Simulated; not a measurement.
# NbN (Fm-3m): from the cell to its phonons, part 2 of 2

Wanted: phonon frequencies of NbN (Fm-3m) and what follows from them.

DFT PBEsol, scalar-relativistic, plane waves, PAW.

So far. Step 3 (Tight relaxation): The forces vanish by symmetry and the pressure is -0.001 GPa, within the tolerances set. The cell now holds 10.50 Å³/atom. The relaxed cell has a = 4.380 Å (conventional setting).

## 4. Zone-centre response

The zone centre comes first: it holds the modes that light can see, as far as symmetry allows. No field response is asked, since the mesh shows no gap.

Input file input.yaml:

```yaml
crystal:
  lattice:
    - [0.0, 2.1900068821, 2.1900068821]
    - [2.1900068821, 0.0, 2.1900068821]
    - [2.1900068821, 2.1900068821, 0.0]
  atoms:
    - { symbol: Nb, position: [0.5, 0.5, 0.5] }
    - { symbol: "N", position: [0.0, 0.0, 0.0] }
kpoints:
  mp_grid: { grid: [20, 20, 20] }
hamiltonian:
  xc: pbesol
scf:
  occupations: { method: methfessel_paxton, width: 0.2 }
output:
  eigenvalues: true
phonons:
  method: dfpt
```

Command:

```console
$ dft run input.yaml --threads 4 --pin off --max-ram 7168MiB --backend cpu --events-out ev --progress --plain --runs-dir out
```

Numbers of over 12 decimals in the logs are rounded to 6 here.

The log of the run:

```text
[...]
Crystal: 2 atoms, lattice volume = 21.007 Å³
Basis set: ecut = 420 eV, 411 PW (Γ), exchange–correlation on 48×48×48 points (8 copies of the dense FFT grid, shifted against one another)
Bands: 13, of which v1, the nominal top of the filled ones, is band 9 counted from 1 (8 counted from 0)
Symmetry: 48 space group operations
k-points: 641 of 8000 (irreducible under 8 space group operations, time reversal used)
[...]
SCF iter   1: F=—  HF=-4876.258330 eV  |F-HF|=—  |Δ(HF+E_count)|=         —  Δρ=1.16e-2  dr2=2.72e-2  ethr=1.77e-3  ⟨swp⟩=5.1  Hψ=95038  notcnv=0  defer=18
[...]
SCF iter   7: F=-4876.251233 eV  HF=-4876.251233 eV  |F-HF|=1.82e-12  |Δ(HF+E_count)|=  1.00e-10  S|Δr|=    0.00e0  Δρ=5.14e-8  dr2=2.20e-13  ethr=1.00e-12  ⟨swp⟩=8.1  Hψ=50182  notcnv=0
SCF 1 converged in 7 iterations: F = -4876.251233 eV  dr2 = 2.20e-13
[...]
DFPT response loops at Γ: preconditioner auto → Kerker (q_TF=auto, 2.659 Å⁻¹) (partly filled bands, converged f_vac=0.000); β = 1.00, the filter's whole step (`scf.mixing.beta` (0.50) is not read by the response loops under this deck's `scf.mixing.preconditioner`; to damp them name `kerker` or `kerker_dos`, under which they read `scf.mixing.beta`, and type it under 1.00, their step now; both keys bind the ground state too); Broyden in place of MSR1
SCF converged after 7 iterations
[...]
Free energy (F): -4876.251233 eV
[...]
Internal energy: -4876.250973 eV  (E = F + TS)
E sigma→0 (E₀):  -4876.251168 eV
Entropy (-TS):   -0.000260 eV (-0.130 meV/atom)
Fermi energy:    20.654375 eV
[...]
--- Band table (eV; the first three rows and the last of 641) ---
  k-point 0: bands = [... 5 lower, 17.3202, 17.3202, 17.3202, 18.6215, 18.6215, 18.6215, 20.5078, 20.5078, ... 4 higher]
  k-point 1: bands = [... 5 lower, 16.9873, 17.0648, 17.0648, 18.7255, 18.7255, 18.8120, 20.7831, 20.7831, ... 4 higher]
  k-point 2: bands = [... 5 lower, 16.2858, 16.5151, 16.5151, 18.9586, 18.9586, 19.1330, 21.4666, 21.4666, ... 4 higher]
  k-point 640: bands = [... 5 lower, 13.9137, 14.6095, 14.6095, 20.5677, 20.5677, 23.5638, 24.2216, 25.3126, ... 4 higher]
--- Phonons (Γ-DFPT): 2 representative perturbations + reference, on 641 of 8000 k-points (Σ response iterations 6) ---
  k mesh reduced under 8 symmetry operations, with k and −k counted as one. Each operation leaves every solved perturbation unchanged. A smaller set is not used because it would not reduce the number of displacements times k-points to solve
  ASR residual: 3.094e-5 → 0.000e0 eV/Å²; symmetrization residual: 8.726e-6 eV/Å²
  ASR residual per site (eV/Å²): 5.56e-6 3.09e-5
  Γ frequencies (cm⁻¹): 0.00 0.00 0.00 401.26 401.26 401.26
  non-analytic LO–TO correction: not included (Born effective charges unavailable; polar crystals: no LO–TO splitting at Γ)
```

The job ended after 13 s (4 threads of Arm Neoverse V2, shared host; peak memory 0.82 GiB).

In the SCF lines HF is the Harris–Foulkes energy and dr2 the Hartree energy of the density residual, in eV; the loop may stop once dr2 is under the threshold and the program's other checks hold. Hψ counts applications of the Hamiltonian.

This step gave:

```
sum-rule residual before enforcement                    : 3.09e-5 eV/Å²
point group                                             : m-3m
highest optical mode at the zone centre (no LO-TO term) : 401.3 cm⁻¹
lowest optical zone-centre mode                         : 401.3 cm⁻¹
```

Patterns of degenerate modes are one choice out of their space. The modes at Γ (shares of kinetic energy by element, %):

```
mode  frequency (cm⁻¹)  symmetry  Nb %  N %
   1               0.0  acoustic    87   13
   2               0.0  acoustic    87   13
   3               0.0  acoustic    87   13
   4             401.3       T1u    13   87
   5             401.3       T1u    13   87
   6             401.3       T1u    13   87
```

Displacements in mode 6 (401.3 cm⁻¹), the largest set to 1:
```
Nb1  0.00  0.00 -0.15
N2   0.00  0.00  1.00
```

Before it was imposed, the acoustic sum rule was missed by 3.1e-5 eV/Å². Small misses are needed for a sound result but don't prove that mesh and cutoff are converged. The lowest optical mode is real, 401 cm⁻¹.

## 5. The dispersion

Stability and thermal properties need the whole zone. Linear response on a 4×4×4 q mesh gives force constants as far as a supercell of that size would.

input.yaml, as its differences from that of step 4:

```diff
@@ -18 +18,8 @@
   method: dfpt
+  qmesh: [4, 4, 4]
+  temperatures: { t_max: 1000, t_step: 50 }
+  qpath:
+    path:
+      - [[0.0, 0.0, 0.0], [0.5, 0.0, 0.5], [0.625, 0.25, 0.625]]
+      - [[0.375, 0.375, 0.75], [0.0, 0.0, 0.0], [0.5, 0.5, 0.5], [0.5, 0.25, 0.75], [0.5, 0.0, 0.5]]
+    npoints: 10
```

The log of the run:

```text
[...]
Crystal: 2 atoms, lattice volume = 21.007 Å³
Basis set: ecut = 420 eV, 411 PW (Γ), exchange–correlation on 48×48×48 points (8 copies of the dense FFT grid, shifted against one another)
Bands: 13, of which v1, the nominal top of the filled ones, is band 9 counted from 1 (8 counted from 0)
Symmetry: 48 space group operations
k-points: 256 of 8000
[...]
SCF iter   1: F=—  HF=-4876.258325 eV  |F-HF|=—  |Δ(HF+E_count)|=         —  Δρ=1.16e-2  dr2=2.72e-2  ethr=1.77e-3  ⟨swp⟩=5.1  Hψ=37812  notcnv=0  defer=9
[...]
SCF iter   7: F=-4876.251233 eV  HF=-4876.251233 eV  |F-HF|=1.82e-12  |Δ(HF+E_count)|=  9.46e-11  S|Δr|=    0.00e0  Δρ=4.62e-8  dr2=1.70e-13  ethr=1.00e-12  ⟨swp⟩=8.1  Hψ=19962  notcnv=0
SCF 1 converged in 7 iterations: F = -4876.251233 eV  dr2 = 1.70e-13
[...]
SCF iter   5: F=-4876.251233 eV  HF=-4876.251233 eV  |F-HF|=6.37e-12  |Δ(HF+E_count)|=  3.64e-12  S|Δr|=    0.00e0  Δρ=1.60e-7  dr2=5.54e-12  ethr=1.00e-12  ⟨swp⟩=1.7  Hψ=4704  notcnv=0
SCF 2 converged in 5 iterations: F = -4876.251233 eV  dr2 = 5.54e-12
phonons: the bands overlap, so this run is a metal and interpolates without the dipole-dipole term. If the crystal is really an insulator or semiconductor, its LO-TO splitting is missing
NSCF: frozen V_eff on 256 k-points
[...]
DFPT response loops at q = (0, 0, 0) (fractional): preconditioner auto → Kerker (q_TF=auto, 2.659 Å⁻¹) (partly filled bands, converged f_vac=0.000); β = 1.00, the filter's whole step (`scf.mixing.beta` (0.50) is not read by the response loops under this deck's `scf.mixing.preconditioner`; to damp them name `kerker` or `kerker_dos`, under which they read `scf.mixing.beta`, and type it under 1.00, their step now; both keys bind the ground state too); Broyden in place of MSR1
[...]
phonons.qmesh, q = [0.0000, 0.2500, -0.5000]: its response loops start from zero, take more passes and end by a threshold: the memory limit or budget leaves too little room for the subspace of the ground state's own states beside the solves, or none could be made (phonons.method)
[...]
SCF converged after 7 iterations
[...]
Free energy (F): -4876.251233 eV
[...]
Internal energy: -4876.250973 eV  (E = F + TS)
E sigma→0 (E₀):  -4876.251168 eV
Entropy (-TS):   -0.000260 eV (-0.130 meV/atom)
Fermi energy:    20.654375 eV
[...]
--- Band table (eV; the first three rows and the last of 256) ---
  k-point 0: bands = [... 5 lower, 17.3202, 17.3202, 17.3202, 18.6215, 18.6215, 18.6215, 20.5078, 20.5078, ... 4 higher]
  k-point 1: bands = [... 5 lower, 16.9873, 17.0648, 17.0648, 18.7255, 18.7255, 18.8120, 20.7831, 20.7831, ... 4 higher]
  k-point 2: bands = [... 5 lower, 16.2858, 16.5151, 16.5151, 18.9586, 18.9586, 19.1330, 21.4666, 21.4666, ... 4 higher]
  k-point 255: bands = [... 5 lower, 13.9137, 14.6095, 14.6095, 20.5677, 20.5677, 23.5638, 24.2216, 25.3126, ... 4 higher]
--- Phonons (Γ-DFPT): 2 representative perturbations + reference (Σ response iterations 6) ---
  ASR residual: 1.748e-5 → 0.000e0 eV/Å²; symmetrization residual: 1.001e-6 eV/Å²
  ASR residual per site (eV/Å²): 1.13e-5 1.75e-5
  Γ frequencies (cm⁻¹): 0.00 0.00 0.00 401.26 401.26 401.26
--- Phonons (arbitrary-q DFPT): 8 irreducible q on the 4×4×4 mesh ---
  q = [0.0000, 0.0000, 0.0000] (star 1, of the zone-centre solve; hermiticity 2.78e-7, symmetrization 1.61e-13): -0.00 -0.00 0.00 401.26 401.26 401.26
  q = [0.0000, 0.0000, 0.2500] (star 8, 2 solved perturbations on 4200 of 8000 k-point pairs; hermiticity 5.34e-8, symmetrization 6.91e-14): 122.80 122.80 186.40 512.87 512.87 527.08
[...]
q = [0.0000, 0.2500, 0.2500] (star 6, 4 solved perturbations in 6840 linear systems a pass and spin channel, the states on 2210 of 8000 k-point pairs; hermiticity 4.66e-8, symmetrization 1.70e-14): 93.67 93.67 193.78 434.97 434.97 597.81
[...]
sum rule: each row above includes the acoustic sum rule's correction from the zone centre's row sums; it moved no ω² by more than (0.58 cm⁻¹)²
  mesh force constants: q→R imaginary residual 8.40e-18; ASR residual 1.748e-5 → 0.000e0 eV/Å²; symmetrization residual 7.105e-15 eV/Å²
  interpolated dispersion: 62 rows × 6 modes
  density of states and harmonic sums: on the 24×24×24 q-mesh, interpolated from the force constants of a 4×4×4 supercell (no non-analytic term)
  largest difference from the sums on the solved wave vectors: F 5.10e-2 eV, S 7.28e-5 and C_V 2.18e-5 eV/K
  zero-point energy: 0.111992 eV/cell   skipped modes (ω ≤ 0): 354, of them read as no rigid motion or as one in doubt: 351 (8.717e-1 modes/cell left out, lowest -299.53 cm⁻¹)   left out of the sums: 1.45e-1 of the cell's modes: C_V's classical limit lies that fraction below 3 k_B per atom; for a crystal, a wire or a layer, F and S can be off by more, and a phonons.interpolated_qmesh denser along its periods is the remedy for the sampling
```

Wall time 8.9 min (4 threads); peak memory 4.3 GiB.

Numbers from this step:

```yaml
sum_rule_residual_before_enforcement: 1.75e-5 eV/Å²
lowest_frequency_on_the_path: -299.5 cm⁻¹
highest_frequency_on_the_path_or_at_a_solved_wavevector: 597.8 cm⁻¹
lowest_mode_on_the_q_mesh_acoustic_modes_at_gamma_apart: -299.5 cm⁻¹
```

Frequencies (cm⁻¹) solved at each irreducible wavevector; negative means imaginary. Frequencies by wavevector, by row:

```
q in reciprocal lattice units  star  mode 1  mode 2  mode 3  mode 4  mode 5  mode 6
                        0 0 0     1       0       0       0   401.3   401.3   401.3
                     0 0 0.25     8   122.8   122.8   186.4   512.9   512.9   527.1
                     0 0 -0.5     4   133.5   133.5   173.7   523.7   563.5   563.5
                  0 0.25 0.25     6    93.7    93.7   193.8     435     435   597.8
                  0 0.25 -0.5    24     -75   -60.4    96.5   506.1   512.5   530.8
                 0 0.25 -0.25    12    77.8   154.8   184.2     437   560.7   583.2
                  0 -0.5 -0.5     3  -299.5   -72.7   -72.7   465.2   465.2   475.3
              0.25 -0.5 -0.25     6  -180.9  -180.9   192.3   456.2   456.2   596.6
```

Interpolated from a 4×4×4 q mesh. The phonon branches at the labelled points (cm⁻¹):

```
    point  branch 1  branch 2  branch 3  branch 4  branch 5  branch 6
        Γ         0         0         0       401       401       401
  halfway        94        94       194       435       435       598
        X      -300       -73       -73       465       465       475
  halfway      -270       -86       -60       470       484       490
        U      -198       -67        66       458       524       531
jump to K      -198       -67        66       458       524       531
  halfway       125       153       191       436       562       569
        Γ         0         0         0       401       401       401
  halfway       123       123       186       513       513       527
        L       134       134       174       524       564       564
  halfway       -45        87       142       496       516       570
        W      -181      -181       192       456       456       597
  halfway      -248      -140       108       461       467       539
        X      -300       -73       -73       465       465       475
```

The phonon branches as a text plot (rows in cm⁻¹):

```
    579 |    ****           *****               *************
    542 |   *    *       ******  *          ****** ***       *
    504 |         ***  ***        **       **     ******      *
    467 |  *     ***********        *     **           **********
    430 | *******           **********  **
    392 |**                          ****
    355 |
    317 |
    280 |
    243 |
    205 |    ***               **            *           ***
    168 |   *   *           ********       ** ******   **   *
    130 |  * **            **   *****     *************      *
     93 |  **  *               *  ***    **         ***       *
     56 | *     *        *** **      *  **
     18 |*                            **
    -19 |                                              *
    -56 |        *   **** *                           *        **
    -94 |         *** ****  *                          **      **
   -131 |                  *                            *     *
   -169 |                                                *****
   -206 |         **     **                                **
   -243 |               *                                    *
   -281 |           ****                                      ***
         Γ           X  U|K            Γ         L        W     X
```

Tetrahedra on a 24×24×24 mesh, mean over bins of 10 cm-1. Interpolated from a 4×4×4 q mesh. The phonon density of states by wavenumber; read off at these points:

```csv
wavenumber (cm⁻¹),phonon density of states (1/cm⁻¹/cell)
-305,0
-285,3.6e-4
-255,7.8e-4
-235,0.00104
-205,0.00155
-185,0.00221
-155,0.00406
-135,0.00498
-115,0.00543
-95,0.00649
-85,0.00604
-65,0.0044
-35,0.00255
-15,0.00237
15,0.00247
35,0.00284
55,0.00425
85,0.00903
105,0.0154
135,0.0232
155,0.0148
185,0.0168
205,0
235,0
255,0
275,0
305,0
325,0
355,0
375,0
405,3.5e-4
425,0.00252
445,0.0161
465,0.0245
475,0.0200
495,0.0159
525,0.0165
545,0.0206
575,0.0247
595,0.00398
```

The partial phonon density of states has structure finer than the step of the table below, so its rows give means over 25 cm⁻¹, whole bins alone (the curve runs from -305 to 625 cm⁻¹). Peaks (cm⁻¹: height): N 461.4: 0.0198, 572.5: 0.0225; Nb -94.5: 0.0062, 139.6: 0.0220, 461.4: 0.0035.

Phonopy on the run's constants, 21x21x21 mesh, Gaussian sigma 6.6 cm-1. Interpolated from a 4×4×4 q mesh. The partial phonon density of states by wavenumber; means over each step; values in 1/cm⁻¹/cell:

| wavenumber (cm⁻¹) | N | Nb |
| --- | --- | --- |
| -275 | 1.2e-4 | 4.0e-4 |
| -250 | 1.9e-4 | 6.7e-4 |
| -225 | 2.6e-4 | 9.7e-4 |
| -200 | 3.5e-4 | 0.00142 |
| -175 | 5.1e-4 | 0.00226 |
| -150 | 7.1e-4 | 0.00355 |
| -125 | 7.7e-4 | 0.00438 |
| -100 | 8.2e-4 | 0.00554 |
| -75 | 6.5e-4 | 0.00487 |
| -50 | 4.0e-4 | 0.00325 |
| -25 | 2.7e-4 | 0.00221 |
| 0 | 7.4e-5 | 6.3e-4 |
| 25 | 1.8e-4 | 0.00155 |
| 50 | 4.5e-4 | 0.00409 |
| 75 | 6.4e-4 | 0.00684 |
| 100 | 0.00107 | 0.0133 |
| 125 | 0.00105 | 0.0208 |
| 150 | 3.5e-4 | 0.0179 |
| 175 | 2.1e-4 | 0.0121 |
| 200 | 7.7e-5 | 0.00406 |
| 225 | 0 | 7.4e-6 |
| 250 | 0 | 0 |
| 275 | 0 | 0 |
| 300 | 0 | 0 |
| 325 | 0 | 0 |
| 350 | 0 | 0 |
| 375 | 8.8e-7 | 0 |
| 400 | 3.5e-4 | 4.8e-5 |
| 425 | 0.00389 | 5.7e-4 |
| 450 | 0.0155 | 0.00273 |
| 475 | 0.0173 | 0.00269 |
| 500 | 0.0146 | 0.00143 |
| 525 | 0.0155 | 9.1e-4 |
| 550 | 0.0200 | 5.8e-4 |
| 575 | 0.0197 | 2.2e-4 |
| 600 | 0.00402 | 1.4e-5 |

Second derivatives of the energy by pair, one row for each kind of neighbour of each atom listed. Each entry sums the pair over the periodic images of the supercell that the q mesh stands for, and in a polar crystal it holds the long-range dipole part too. Force constants by pair, by row:

```csv
atom,neighbour,distance (Å),third of the trace (eV/Å²),along the pair's line (eV/Å²)
Nb1,itself,0,8.727,–
Nb1,N,2.19,-1.477,-5.681
Nb1,Nb,3.097,0.4342,0.0643
Nb1,N,3.793,-0.0433,-0.0555
Nb1,Nb,4.38,-0.2374,-0.2868
Nb1,N,4.897,0.071,0.2835
Nb1,Nb,5.364,-0.0623,-0.1436
Nb1,Nb,6.194,-0.5465,-1.548
Nb1,N,6.57,0.2065,0.4646
N2,itself,0,12.73,–
N2,Nb,2.19,-1.477,-5.681
N2,N,3.097,0.0127,0.1493
N2,Nb,3.793,-0.0433,-0.0555
N2,N,4.38,-0.5842,-2.15
N2,Nb,4.897,0.071,0.2835
N2,N,5.364,-0.0361,-0.0703
N2,N,6.194,-0.0916,-0.2339
N2,Nb,6.57,0.2065,0.4646
```

Symmetry leaves 8 wavevectors to solve. The lowest mode among them, the acoustic zeros apart, lies at q = (0, -0.5, -0.5) and is imaginary, 299.5i cm⁻¹, so the energy falls along it.

## 6. Summary of results

| Item | Value |
| --- | --- |
| space group after relaxation (within 0.01 Å) | Fm-3m |
| volume per atom | 10.5 Å³ |
| electronic character | no gap on this mesh |
| highest optical mode at the zone centre (no LO-TO term) | 401 cm⁻¹ |
| lowest optical zone-centre mode | 401 cm⁻¹ |
| lowest mode on the q mesh (acoustic modes at Γ apart) | -300 cm⁻¹ |
| highest frequency on the path or at a solved wavevector | 598 cm⁻¹ |
| imaginary modes on the 4×4×4 q mesh | yes |

Modes are clearly imaginary (beyond 10i cm⁻¹) at 3 of the 8 irreducible wavevectors, most at q = (0, -0.5, -0.5) (299.5i cm⁻¹), so this structure is not a minimum of the energy. The optical modes at Γ form one degenerate level at 401 cm⁻¹. The highest mode in this list at Γ, 401.3 cm⁻¹, is mostly motion of N (87 % of the kinetic energy). With no gap, or one that is small against the smearing, the frequencies hang on the k mesh and the smearing, most of all near Kohn anomalies. These are harmonic frequencies at zero temperature: anharmonic shifts, linewidths and thermal expansion are left out.

[Logs are printed without paths, hosts, clocks, repeated set-up lines and the standing remarks that a program may print on its own settings, such as how far it seeks lower states.]

[Hosts, paths, dates, database ids (printed as entryN), source tags and the programs' standing remarks are cut or masked in the printed files.]
